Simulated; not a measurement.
# Bi_Al in AlN (P6_3mc), charge +1, part 2 of 2

Aim: the structure, spin and electronic states of Bi_Al in AlN (P6_3mc) with charge +1. The model is a cell of 72 host atoms with 1 Al taken out and 1 Bi put in.

Plane-wave PAW DFT, r2SCAN; relaxation and single points of a defect supercell at fixed charge in a uniform background.

So far: The starting structure; Geometry, r2SCAN.

### 3. Single point

Level of this step: plane-wave PAW DFT, r2SCAN; single point of a charged defect supercell on the structure relaxed with r2SCAN; PAW set soft_1.

Defect states can disperse in a cell of this size, so the energy is taken again at a 2×2×2 shifted mesh, on the relaxed structure. This run also reports how far each state near the gap is spread, and the spin density at the nuclei.

The sampling is now a 2×2×2 shifted mesh.

Input file qp1_M1.point/input.yaml:

```yaml
crystal:
  checkpoint: "../qp1_M1.relax.run"
  host: checkpoint
total_charge: 1
basis:
  ecutwfc: 500
  xc_grid: 2
hamiltonian:
  xc: r2scan
  pseudopotentials: { kind: paw, paw: { folder: soft_1 } }
kpoints:
  mp_grid: { grid: [2, 2, 2], shift: [0.5, 0.5, 0.5] }
magnetization:
  spin_polarized: true
  initial_magnetization: 1
  spin_locking: { lock_magnetization: hard }
scf:
  occupations: { method: fermi_dirac, width: 0.01 }
  max_iter: 100
output:
  forces: true
  eigenvalues: true
  charged_corrections:
    epsilon: [4.49, 4.49, 4.72]
    static_epsilon: [8.15, 8.15, 9.65]
    defect_position: [0.444444, 0.555556, 0.499602]
  eigenstates: { localisation: true }
  populations: true
  efg: {}
checkpoint:
  read: "../qp1_M1.relax.run"
  write: "../qp1_M1.point.run"
  compress: false
  write_wavefunctions: false
  write_every: 100000
```

Launch:

```
$ dft run input.yaml --threads 4 --pin off --max-ram 7536MiB --backend cpu --events-out ev --progress --plain --runs-dir out
```

Numbers of over 12 decimals in the logs are rounded to 6 here.

Output:

```text
[...]
crystal.checkpoint: the structure is that of <dir>, a `relax` run, at its step 7: its result, under r2scan at a charge of 1 e; 72 atoms read, 0 with a starting moment; crystal.structure_sha256 for this input is
Bi: output.efg is read without spin–orbit coupling, which moves field gradients at and beside such atoms by some per cent and up to a factor of two; PAW files take it under magnetization.noncollinear and magnetization.spin_orbit
[...]
Crystal: 72 atoms, lattice volume = 748.907 Å³
Basis set: ecut = 500 eV, 18913 PW (Γ), exchange–correlation on 144×144×150 points (8 copies of the dense FFT grid, shifted against one another)
Bands: 222, of which v1, the nominal top of the filled ones, is band 150 counted from 1 (149 counted from 0)
Symmetry: 1 space group operations
[...]
k-points: 4 of 8 (time reversal used)
[...]
Stability of the state it starts from, as read at its close in the collinear treatment: not read, because the mixer in use, unlike msr1, does not test its closes by its own steps (another_mixer); its run was given moments
Starting moments: Σ|m| = 1 μB on 72 of 72 sites; this step starts from the density that it was given
[...]
SCF iter   9: F=-45300.160409 eV  HF=-45300.160409 eV  |F-HF|=4.37e-11  |Δ(HF+E_count)|=   4.84e-8  Δρ=8.66e-7 (↑8.66e-7 ↓8.41e-7)  dr2=1.72e-8  dr2_τ=1.41e-10  dr2_m=1.80e-10  M=1.000 μB ∫|m|=1.248 μB  ethr=3.34e-11  ⟨swp⟩=7.6  Hψ=5985  notcnv=0
SCF 1 converged in 9 iterations: F = -45300.160409 eV  dr2 = 1.72e-8
[...]
this state was not tested for a lower state beside it, because the mixer in use, unlike msr1, does not test its closes by its own steps (another_mixer; see scf.mixing.algorithm and scf.lower_state_search)
SCF converged after 9 iterations
Magnetization: 1.0000 μB (150.0000 up, 149.0000 down)
Absolute magnetization: 1.2418 μB (∫|ρ↑−ρ↓|, with the PAW one-centre terms)
[...]
Per-site moments (μB) at R_I (Å): [(7.836836418636948e-5, 0.774453), (-0.000241359, 0.763342), (-0.00112536, 0.775795), [... 69 left out ...]
Free energy (F): -45300.160409 eV
[...]
Internal energy: -45300.160409 eV  (E = F + TS)
E sigma→0 (E₀):  -45300.160409 eV
Fermi energy:    9.552136 (↑ 10.661146, ↓ 8.512275) eV
[...]
--- Forces (eV/Å), atoms counted from 1 ---
  atom   1  Al     0.01951424    -0.02023764    -0.02249839
  atom   2  Al    -0.08539941     0.00338514    -0.04911224
  [... 8 atoms left out ...]
  atom  11  N      0.06725357     0.06276465     0.00922459
  [... 14 atoms left out ...]
  atom  26  Al    -0.01958170     0.00391812    -0.02391613
  [... 7 atoms left out ...]
  atom  34  Bi    -0.01631488     0.01363055    -0.03040588
  atom  35  N      0.04006326    -0.02229063     0.04237719
  atom  36  N     -0.04546093     0.02319780     0.02159582
  [... 3 atoms left out ...]
  atom  40  N     -0.02322483     0.01926431     0.02811792
  [... 1 atom left out ...]
  atom  42  Al    -0.01675306     0.00739241    -0.03072134
  atom  43  N     -0.01797766    -0.09273355     0.02050404
  [... 14 atoms left out ...]
  atom  58  Al    -0.01579631     0.01482004    -0.02301690
  [... 7 atoms left out ...]
  atom  66  Al    -0.04763221     0.06865419    -0.05055061
  [... 6 atoms left out ...]
  max |Σ_I F_I| component: 3.05e-2 eV/Å
--- PAW observables at the nuclei: V_zz in 10²¹ V/m², potentials from the cell's mean, atoms counted from 1 ---
  [... 20 lines on atoms farther from the defect left out ...]
  atom  11  N  V_zz =    +3.989716   η = 0.0088   by run symmetry: allowed
            electrostatic potential = -516.786670 V   contact ρ = 1412.936673 e/Å³   contact ρ_s (e/Å³): all electrons +0.742071, valence +0.964343
  [... 28 lines on atoms farther from the defect left out ...]
  atom  26  Al V_zz =    -1.074889   η = 0.2330   by run symmetry: allowed
[...]
atom  34  Bi V_zz =   +10.337963   η = 0.0435   by run symmetry: allowed
[...]
atom  35  N  V_zz =    +3.994692   η = 0.0141   by run symmetry: allowed
[...]
atom  36  N  V_zz =    +0.244737   η = 0.1980   by run symmetry: allowed
[...]
atom  40  N  V_zz =    +3.391901   η = 0.0116   by run symmetry: allowed
[...]
atom  42  Al V_zz =    -1.057839   η = 0.2170   by run symmetry: allowed
[...]
atom  43  N  V_zz =    +3.990337   η = 0.0091   by run symmetry: allowed
[...]
atom  58  Al V_zz =    -1.076856   η = 0.2340   by run symmetry: allowed
[...]
atom  66  Al V_zz =    -1.078803   η = 0.2517   by run symmetry: allowed
[...]
F Makov-Payne    = n/a  (the rows are of the electrons' constant alone; dft place-levels tells what screens the charge)
[...]
--- Band table (eV; the first three rows and the last of 8) ---
[...]
[... further k-points left out ...]
--- Löwdin populations: 72 sites ---
  site symbol       q [e]    m [muB]
     0     Al      1.8511     0.0003
     1     Al      1.8718    -0.0023
  [... 8 atoms left out ...]
    10      N      5.9841     0.2070
  [... 14 atoms left out ...]
    25     Al      1.8710    -0.0023
  [... 7 atoms left out ...]
    33     Bi     13.4681     0.1042
    34      N      5.9859     0.1905
    35      N      6.0594    -0.0042
  [... 3 atoms left out ...]
    39      N      5.9908     0.2352
  [... 1 atom left out ...]
    41     Al      1.8721    -0.0028
    42      N      5.9840     0.2084
  [... 14 atoms left out ...]
    57     Al      1.8710    -0.0023
  [... 7 atoms left out ...]
    65     Al      1.8719    -0.0024
  [... 6 atoms left out ...]
  spilling = 0.008189 (of n_electrons = 299.000000)
```

Elapsed: 2.4 min, on 4 threads of Arm Neoverse V2, shared host; peak memory 4.7 GiB.

The column dr2 measures how far the density is from self-consistency, as an energy; F and HF (Harris–Foulkes) agree once it is small.

Under r2SCAN at a 2×2×2 shifted mesh the largest force component on this structure is 0.09 eV/Å.

States next to the filling edge at the first k-point, on the run's own zero (eigenstates.tsv). The participation number counts the atoms that a state is spread over, of 72; bands count from 0.

```
spin  band  energy (eV)  occupation  participation  largest share on  share
down   143        6.733        1.00           41.7                N7   0.05
down   144        6.759        1.00           40.6               N68   0.05
down   145        6.928        1.00           43.8               N12   0.04
down   146        6.956        1.00           38.2               N60   0.05
down   147        6.962        1.00           39.3                N4   0.06
down   148        7.084        1.00           45.2               N15   0.03
down   149       10.048        0.00            7.4              Bi34   0.19
down   150       12.429        0.00           12.8              Bi34   0.22
down   151       12.562        0.00           11.2              Bi34   0.24
down   152       13.029        0.00           17.1              Bi34   0.19
down   153       13.347        0.00           65.1               Al1   0.03
  up   144        6.735        1.00           39.4               N68   0.05
  up   145        6.903        1.00           41.7               N63   0.04
  up   146        6.920        1.00           39.9                N4   0.05
  up   147        6.948        1.00           37.9               N63   0.05
  up   148        7.060        1.00           43.4               N24   0.04
  up   149        9.193        1.00            7.2              Bi34   0.19
  up   150       12.182        0.00           10.6              Bi34   0.25
  up   151       12.308        0.00            9.3              Bi34   0.28
  up   152       12.832        0.00           11.1              Bi34   0.25
  up   153       13.335        0.00           64.9              Al18   0.03
  up   154       13.410        0.00           59.7              Bi34   0.04
```

Under r2SCAN at the first k-point of a 2×2×2 shifted mesh, the highest filled state is spin up, spread over 7 of 72 atoms, and the lowest empty one, 0.86 eV above it, is spin down, spread over 7 of 72 atoms.

Löwdin populations of the atoms near the centre, and their excess over far atoms of the same element, which can also hold differences between inequivalent host sites (the log counts sites from 0):

```
atom  distance from the centre (Å)  electrons  excess
Bi34                          0.02     13.468       -
 N35                          2.13      5.986  -0.081
 N43                          2.16      5.984  -0.083
 N11                          2.16      5.984  -0.083
 N40                          2.23      5.991  -0.076
 N36                          3.04      6.059  -0.007
Al58                          3.16      1.871   0.018
Al26                          3.16      1.871   0.018
```

The largest moments in the atoms' spheres: N40 0.19, N43 0.16, N11 0.16, N35 0.15, Bi34 0.08, N27 0.01 μB.

Contact couplings A = (2/3) μ0 ge μB gN μN ρs / (2S h), for each element's most abundant magnetic isotope:

```
atom  isotope  distance from the centre (Å)  contact spin density (e/Å³)  A (MHz)
Bi34    209Bi                          0.02                          193  20905.0
 N40      14N                          2.23                        0.865     41.4
 N43      14N                          2.16                        0.744     35.6
 N11      14N                          2.16                        0.742     35.5
 N35      14N                          2.13                        0.713     34.2
Al37     27Al                          3.18                      -0.0518     -8.9
Al13     27Al                          3.19                      -0.0514     -8.9
Al45     27Al                          3.18                      -0.0514     -8.9
Al42     27Al                          3.17                      -0.0371     -6.4
Al10     27Al                          3.17                      -0.0369     -6.4
```

From the caveats of place-levels on the r2SCAN run of this state at a 2×2×2 shifted mesh, each cut to its opening words:

- charge +1 (1 μB): its displacements don't fall off away from the defect: farther atoms stand 0.021 Å off the host's places
- charge +1 (1 μB): flagged: stability check not made

### 4. Results

* charge: +1
* total moment: 1.00 μB, locked in the input
* energy gained in the first finished relaxation of this state as set up: 6.39 eV, from the randomly displaced start
* largest displacement from the ideal sites: 0.33 Å
* neighbours of Bi34: N 2.15, N 2.16, N 2.16, N 2.21, N 3.06, Al 3.16, Al 3.16, Al 3.17, Al 3.17, Al 3.17, Al 3.17, Al 3.17, Al 3.17, Al 3.18 Å
* correction by place-levels, image charge and alignment (r2SCAN): 0.66 eV
* move of Bi34 off its site: 0.02 Å
* highest filled state at the first k-point: spin up, spread over 7 of 72 atoms
* lowest empty state at the first k-point: 0.86 eV above it, spin down, spread over 7 of 72 atoms
* largest moment in an atom's sphere: 0.19 μB on N40
* largest contact hyperfine coupling: 20905 MHz (209Bi, Bi34)

In words: At charge +1 the cell relaxes by 6.39 eV from its start (a figure that depends in part on that start) in its first finished relaxation; after the last one (r2SCAN) atoms stand up to 0.33 Å from the ideal sites; at the first k-point the highest filled state is spread over 7 of 72 atoms and the lowest empty one lies 0.86 eV above it. place-levels (r2SCAN) holds charge +1 at 1 μB, and puts (+1/0) at 2.07 eV above the valence top, with a gap of 4.88 eV. The energy fell by 6.390 eV from the randomly displaced start; against the sites as typed, N40 ends farthest off, by 0.33 Å, once the mean shift is taken out. Against a neutral run at the same places, place-levels reads the difference in charge as narrow (1.08 Å where it is widest against the cell, wide from 1.40 Å); the carrier so read can be that of either run. Keep in mind: r2SCAN makes the gap too small and tends to spread out bound carriers; spin–orbit coupling, which can matter with heavy atoms, is left out.

[Logs are printed without paths, hosts, clocks, repeated set-up lines and the standing remarks that a program may print on its own settings, such as how far it seeks lower states.]

[Hosts, paths, dates, database ids (printed as entryN), source tags and the programs' standing remarks are cut or masked in the printed files.]

[A defect's name tells the site on which it was built; relaxed atoms can leave that site.]

[For some hosts the program warned that the k-mesh of the response run may be too coarse for force constants and the static dielectric constant; such warnings are not shown here.]
